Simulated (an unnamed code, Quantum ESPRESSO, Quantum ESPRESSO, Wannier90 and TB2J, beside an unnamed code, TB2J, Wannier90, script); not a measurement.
## TB2J couplings of Mn3Si against the force theorem without a model

Aim: the exchange couplings of Mn3Si from a Wannier model by TB2J, checked against a sum over the plane-wave states themselves.

Method: PBEsol, plane waves, collinear spins, in Quantum ESPRESSO, Wannier90 and TB2J, beside the unnamed code.

This account leaves out most program logs.

In doubt: couplings from runs with rigid moments are approximate, which would bear on exchange couplings and what follows from them.

## Step 1: Set-up

It takes space group Fm-3m (No. 225, cubic). Conventional cell: a = 5.722 Å, b = 5.722 Å, c = 5.722 Å, α = 90.00°, β = 90.00°, γ = 90.00°. Nearest to Mn lie 8 Mn at 2.48 Å and 6 Si at 2.86 Å. Nearest to Mn lie 4 Si at 2.48 Å and 4 Mn at 2.48 Å. Nearest to Si lie 14 Mn at 2.48 to 2.86 Å. Farther neighbours are not listed.

The cell is taken from the Crystallography Open Database. 

## Step 2: Collinear state

Isotropic couplings come from the two spin channels of a collinear state, so this run has no spin–orbit coupling. It also sets the energy scale for the windows.

Starting order: signs ++− on the magnetic atoms.

scf.in reads:

```
&control
  calculation = 'scf', prefix = 'w', outdir = './tmp', pseudo_dir = './pseudo'
/
&system
  ibrav = 0, nat = 4, ntyp = 3
  ecutwfc = 82
  occupations = 'smearing', smearing = 'fd', degauss = 0.003675
  nbnd = 46
  nspin = 2
  starting_magnetization(1) = 0.350
  starting_magnetization(2) = -0.350
/
&electrons
  conv_thr = 1e-09, mixing_beta = 0.4, mixing_mode = 'plain', electron_maxstep = 100
/
CELL_PARAMETERS angstrom
 0.00000000 2.86100000 2.86100000
 2.86100000 0.00000000 2.86100000
 2.86100000 2.86100000 0.00000000
ATOMIC_SPECIES
 Mn1 1.0 Mn.upf
 Mn2 1.0 Mn.upf
 Si 1.0 Si.upf
ATOMIC_POSITIONS crystal
 Mn1 0.50000000 0.50000000 0.50000000
 Mn1 0.25000000 0.25000000 0.25000000
 Mn2 0.75000000 0.75000000 0.75000000
 Si 0.00000000 0.00000000 0.00000000
K_POINTS automatic
 6 6 6 0 0 0
```

The run is started by

```console
$ OMP_NUM_THREADS=1 mpirun -n 4 pw.x -nk 4 -in scf.in > scf.out
```

Hardware: 4 MPI ranks of Arm Neoverse V2, shared host.

This step gave:

- Fermi energy: 17.15 eV
- magnetization: 1.02 μB
- absolute magnetization: 4.61 μB

Spin moment in the sphere by atom:

```
atom  spin moment in the sphere (μB)
 Mn1                            2.62
 Mn2                           -0.85
 Mn3                           -0.85
 Si4                            0.04
```

The run ends ferrimagnetic; some typed moments changed sign, turned or fell under 0.15 μB.

## Step 3: States on the Wannier mesh

This interface needs every point of a uniform mesh, without symmetry, and many empty states for the outer window.

nscf.in reads:

```
&control
  calculation = 'nscf', prefix = 'w', outdir = './tmp', pseudo_dir = './pseudo', verbosity = 'low'
/
&system
  ibrav = 0, nat = 4, ntyp = 3
  ecutwfc = 82
  occupations = 'smearing', smearing = 'fd', degauss = 0.003675
  nbnd = 76
  nspin = 2
  starting_magnetization(1) = 0.350
  starting_magnetization(2) = -0.350
  nosym = .true., noinv = .true.
/
&electrons
  conv_thr = 1e-09, mixing_beta = 0.4, mixing_mode = 'plain', electron_maxstep = 100, diago_full_acc = .true.
/
CELL_PARAMETERS angstrom
 0.00000000 2.86100000 2.86100000
 2.86100000 0.00000000 2.86100000
 2.86100000 2.86100000 0.00000000
ATOMIC_SPECIES
 Mn1 1.0 Mn.upf
 Mn2 1.0 Mn.upf
 Si 1.0 Si.upf
ATOMIC_POSITIONS crystal
 Mn1 0.50000000 0.50000000 0.50000000
 Mn1 0.25000000 0.25000000 0.25000000
 Mn2 0.75000000 0.75000000 0.75000000
 Si 0.00000000 0.00000000 0.00000000
K_POINTS crystal
64
 0.0000000000 0.0000000000 0.0000000000 0.01562500
 0.0000000000 0.0000000000 0.2500000000 0.01562500
 0.0000000000 0.0000000000 0.5000000000 0.01562500
 ... (the rest of the uniform mesh)
```

The run is started by

```console
$ OMP_NUM_THREADS=1 mpirun -n 4 pw.x -nk 4 -in nscf.in > nscf.out
```

## Step 4: The interface to Wannier90, spin up

Overlaps and projections are written for Wannier90; the same call with spin_component = 'down' serves the other channel.

pw2wan.in reads:

```
&inputpp
  outdir = './tmp', prefix = 'w', seedname = 'w_up'
  write_mmn = .true., write_amn = .true., spin_component = 'up'
/
```

The run is started by

```console
$ OMP_NUM_THREADS=1 mpirun -n 4 pw2wannier90.x -in pw2wan.in > pw2wannier90_up.out
```

## Step 5: Subspace and localisation, spin up

Wannier90 first disentangles the subspace, then fixes the gauge.

w_up.win reads:

```
num_wann = 31
num_bands = 64
exclude_bands = 1-12
dis_win_max = 61.79
dis_froz_max = 20.15
dis_num_iter = 200
dis_conv_tol = 1e-7
dis_mix_ratio = 0.8
num_iter = 100
conv_tol = 1e-6
conv_window = 4
num_print_cycles = 50
guiding_centres = true
write_hr = true
write_xyz = true
begin projections
f=0.500000,0.500000,0.500000:s;p;d
f=0.250000,0.250000,0.250000:s;p;d
f=0.750000,0.750000,0.750000:s;p;d
f=0.000000,0.000000,0.000000:s;p
end projections
begin unit_cell_cart
ang
 0.00000000 2.86100000 2.86100000
 2.86100000 0.00000000 2.86100000
 2.86100000 2.86100000 0.00000000
end unit_cell_cart
begin atoms_frac
Mn 0.50000000 0.50000000 0.50000000
Mn 0.25000000 0.25000000 0.25000000
Mn 0.75000000 0.75000000 0.75000000
Si 0.00000000 0.00000000 0.00000000
end atoms_frac
mp_grid = 4 4 4
begin kpoints
 0.0000000000 0.0000000000 0.0000000000
 0.0000000000 0.0000000000 0.2500000000
 0.0000000000 0.0000000000 0.5000000000
 ... (the rest of the uniform mesh)
end kpoints
```

The run is started by

```console
$ OMP_NUM_THREADS=1 mpirun -n 4 wannier90.x w_up > wannier90_up.out
```

Hardware: 4 MPI ranks.

Read from the output:

- gauge-invariant spread: 19.33 Å²
- diagonal spread: 0.003095 Å²
- off-diagonal spread: 6.526 Å²
- total spread: 25.86 Å²

Interpolated by postw90 (geninterp) along a path through the zone, the model misses the run's bands near the Fermi energy by 7 meV r.m.s. (40 meV at most).

## Step 6: Subspace and localisation, spin down

w_dn.win is the same file as w_up.win; the overlaps are those of the other spin channel.

The run is started by

```console
$ OMP_NUM_THREADS=1 mpirun -n 4 wannier90.x w_dn > wannier90_dn.out
```

Read from the output:

* gauge-invariant spread: 19.31 Å²
* diagonal spread: 0.008613 Å²
* off-diagonal spread: 4.860 Å²
* total spread: 24.18 Å²

Interpolated by postw90 (geninterp) along a path through the zone, the model misses the run's bands near the Fermi energy by 8.9 meV r.m.s. (39 meV at most).

## Step 7: Couplings by TB2J, mesh 7×7×7

TB2J builds Green's functions from the two spin models and rotates the on-site exchange splitting of each magnetic atom.

The run is started by

```console
$ OMP_NUM_THREADS=1 wann2J.py --posfile POSCAR --efermi 17.1502 --kmesh 7 7 7 --elements Mn --prefix_up w_up --prefix_down w_dn --emin -12.3 --nz 60 --rcut 8 --np 1 --output_path TB2J_results > tb2j.out
```

exchange.out, its first lines:

```text
==========================================================================================
Information:
Exchange parameters generated by TB2J 0.9.22
 Input from collinear Wannier90 data.
 Tight binding data from ./.
 Prefix of wannier function files:w_up and w_dn.
Warning: Please check if the noise level of Wannier function Hamiltonian to make sure it is much smaller than the exchange values.

Wannier90 WS interpolation: global ndegen Wigner-Seitz weights (scheme 1).

==========================================================================================
Cell (Angstrom):
0.00000000  2.86100000  2.86100000
2.86100000  0.00000000  2.86100000
2.86100000  2.86100000  0.00000000

==========================================================================================
Atoms:
(Note: charge and magmoms only count the wannier functions.)
Atom number        x             y             z       w_charge  w_magmom
Mn1             2.86100000    2.86100000    2.86100000    7.7060    2.6571
Mn2             1.43050000    1.43050000    1.43050000    7.2770   -0.9285
Mn3             4.29150000    4.29150000    4.29150000    7.4861   -0.8441
Si1             0.00000000    0.00000000    0.00000000    2.5036    0.0978
Total                                                    24.9727    0.9823

==========================================================================================
Orbitals used in decomposition:
The name of the orbitals for the decomposition:
Mn1 : ['orb_1', 'orb_2', 'orb_3', 'orb_4', 'orb_5', 'orb_6', 'orb_7', 'orb_8', 'orb_9']
Mn2 : ['orb_1', 'orb_2', 'orb_3', 'orb_4', 'orb_5', 'orb_6', 'orb_7', 'orb_8', 'orb_9']
Mn3 : ['orb_1', 'orb_2', 'orb_3', 'orb_4', 'orb_5', 'orb_6', 'orb_7', 'orb_8', 'orb_9']

==========================================================================================
Exchange:
    i      j          R        J_iso(meV)          vector          distance(A)
----------------------------------------------------------------------------------------
   Mn3   Mn1   (  0,   1,   0) -22.2715   ( 1.430, -1.431,  1.430)  2.478
J_iso: -22.2715
Combined J tensor (meV) [J = Jiso*I + DMI_antisymmetric + Jani_symmetric]:
[[-22.271   0.      0.   ]
 [  0.    -22.271   0.   ]
 [  0.      0.    -22.271]]
----------------------------------------------------------------------------------------
   Mn3   Mn1   (  1,   0,   0) -14.5958   (-1.431,  1.430,  1.430)  2.478
J_iso: -14.5958
Combined J tensor (meV) [J = Jiso*I + DMI_antisymmetric + Jani_symmetric]:
[[-14.596   0.      0.   ]
 [  0.    -14.596   0.   ]
 [  0.      0.    -14.596]]
----------------------------------------------------------------------------------------
   Mn1   Mn3   ( -1,   0,   0) -14.5958   ( 1.431, -1.430, -1.430)  2.478
J_iso: -14.5958
Combined J tensor (meV) [J = Jiso*I + DMI_antisymmetric + Jani_symmetric]:
[[-14.596   0.      0.   ]
 [  0.    -14.596   0.   ]
 [  0.      0.    -14.596]]
----------------------------------------------------------------------------------------
   Mn1   Mn3   (  0,  -1,   0) -22.2715   (-1.430,  1.431, -1.430)  2.478
J_iso: -22.2715
```

## Step 8: The force theorem without a model

The same theorem can be summed over the plane-wave states with the whole exchange field, which needs no model and serves as the reference.

input.yaml reads:

```yaml
crystal:
  lattice:
    - [0.0, 2.861, 2.861]
    - [2.861, 0.0, 2.861]
    - [2.861, 2.861, 0.0]
  atoms:
    - { symbol: Mn, position: [0.5, 0.5, 0.5], spin: 3.5 }
    - { symbol: Mn, position: [0.25, 0.25, 0.25], spin: 3.5 }
    - { symbol: Mn, position: [0.75, 0.75, 0.75], spin: -3.5 }
    - { symbol: Si, position: [0.0, 0.0, 0.0] }
magnetization:
  spin_polarized: true
kpoints:
  mp_grid: { grid: [6, 6, 6] }
scf:
  occupations: { method: fermi_dirac, width: 0.1 }
  max_iter: 120
hamiltonian:
  xc: pbesol
  pseudopotentials: { kind: paw, paw: { folder: soft_1 }, xc_functional: pbe }
output:
  eigenstates:
    nscf_kmesh: { grid: [8, 8, 8] }
    top_band: c73
    exchange_couplings: { magnetic: [{ species: Mn }], moments: rigid }
```

The run is started by

```console
$ dft run input.yaml --threads 4 --pin off --max-ram 8192MiB --backend cpu --events-out ev --progress --plain --runs-dir out
```

Elapsed: 18 s, on 4 threads; peak memory 0.5 GiB.

Both sets by shell (meV; means, or a range where the pairs of a shell differ clearly):

```
         pair  distance (Å)  pairs            TB2J  without a model
Mn-Mn opposed         2.478     16   -22.3 to 24.5            -6.99
        Mn-Mn         2.861     12    -66.9 to 152             3.06
        Mn-Mn         4.046     36   -2.76 to 6.97  -1.97 to -0.221
Mn-Mn opposed         4.744     48   -3.55 to 7.66           0.0340
        Mn-Mn         4.955     16   -4.78 to 3.24  -0.297 to 0.351
        Mn-Mn         5.722     18   -12.3 to 3.57   -2.35 to 0.170
Mn-Mn opposed         6.235     48   -1.53 to 1.31          -0.0342
        Mn-Mn         6.397     48  -1.45 to 0.632          -0.0465
```

## Step 9: What came out

```yaml
j_of_mn_mn_opposed_at_2p478_a_tb2j: -22.3 to 24.5 meV
j_of_mn_mn_opposed_at_2p478_a_without_a_model: -6.99 meV
r_m_s_difference_over_the_listed_pairs: 852 % of the reference
```

What this shows: For the strongest shell of the reference, Mn-Mn opposed at 2.478 Å, TB2J gives -22.3 to 24.5 meV and the sum without a model -6.99 meV; over all listed pairs the two differ by 852 % of the reference (r.m.s.). Bonds that the symmetry of this state makes equal differ in TB2J by up to 144 % of its largest coupling, so the Wannier model or TB2J's handling of it breaks the symmetry, and the couplings can't be used. TB2J takes the on-site part of the exchange splitting and leaves out spin-dependent hoppings, so its couplings hang on the Wannier functions; known faults of TB2J with misplaced Wannier centres can add to a miss. The reference is free of that choice, but its convergence in the mesh wasn't tested. Potentials (norm-conserving and PAW), meshes and smearings (0.05 and 0.1 eV) differ too, and the largest site moments are 2.62 and 2.49 μB. Both rotate rigid moments at a frozen potential, which can miss size and sign. The run left the typed order; the couplings belong to the state that it reached.

[Logs and program files are shortened in this print: banners, set-up blocks, solver, clock and traceback lines can be left out without a mark of their own.]

[Logs are printed without paths, hosts, clocks, repeated set-up lines and the standing remarks that a program may print on its own settings, such as how far it seeks lower states.]

[Hosts, paths, dates, database ids (printed as entryN), source tags and the programs' standing remarks are cut or masked in the printed files.]

[Where a cell is said to come from a database of computed structures, the database is the Materials Project.]

[Lattice constants of own cells that a recipe calls measured were typed without a cited source.]

[This study's Quantum ESPRESSO runs used version 7.5.]
